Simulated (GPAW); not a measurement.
# Calculated records

## SiC (Moissanite): optical spectrum from first principles

It takes space group P6_3mc (No. 186, hexagonal). The conventional cell has a = 3.076 Å, b = 3.076 Å, c = 5.048 Å, α = 90.00°, β = 90.00°, γ = 120.00°. Nearest to Si lie 4 C at 1.87 to 1.94 Å. Nearest to C lie 4 Si at 1.87 to 1.94 Å. Farther neighbours are not listed.

```xyz
4
Lattice="3.0760 0.0000 0.0000 -1.5380 2.6639 0.0000 0.0000 0.0000 5.0480" Properties=species:S:1:pos:R:3 pbc="T T T"
Si    1.5380    0.8880    2.5240
Si    0.0000    1.7759    0.0000
C     1.5380    0.8880    4.4675
C     0.0000    1.7759    1.9435
```

```
method                                                                                           : DFT, PBE, plane-wave PAW (GPAW data sets), scalar-relativistic, RPA, optical limit (and 2 further levels or steps)
program                                                                                          : GPAW 26.7.0
settings of one run                                                                              : response mesh 12×12×6, line width 0.15 eV, local field cutoff 50 eV, cutoff 500 eV, RPA kernel
cost                                                                                             : 3 runs, 45 s in all on 1 thread of AMD EPYC 9R14 (Zen 4), shared host (the runs of this entry)
notes                                                                                            : Excitons and phonon-assisted transitions are missing; PBE gaps are as a rule too small, which pulls the onset down and ε∞ up. Distinct maxima of Im ε, read by a parabola through the highest points, lie at 6.27 eV (16), 7.31 eV (15) and 9.09 eV (9.4) for E ∥ x.
electronic dielectric constant ε∞, mean over x, y and z (by symmetry where fewer were run) (RPA) : 6.80
main peak of Im epsilon, first axis                                                              : 6.27 eV
```

At this level (PBE, RPA) SiC has a mean ε∞ = 6.80 and n = 2.58 at 1550 nm (E ∥ x), and Im ε peaks at 6.3 eV (E ∥ x). On the mesh the gap is 2.32 eV and the least direct gap 4.07 eV, so on this mesh the band edges lie at different points.

[Machine, clock and banner lines and Python warnings are left out of the logs.]

[Logs are printed without paths, hosts, clocks, repeated set-up lines and the standing remarks that a program may print on its own settings, such as how far it seeks lower states.]

[Hosts, paths, dates, database ids (printed as entryN), source tags and the programs' standing remarks are cut or masked in the printed files.]
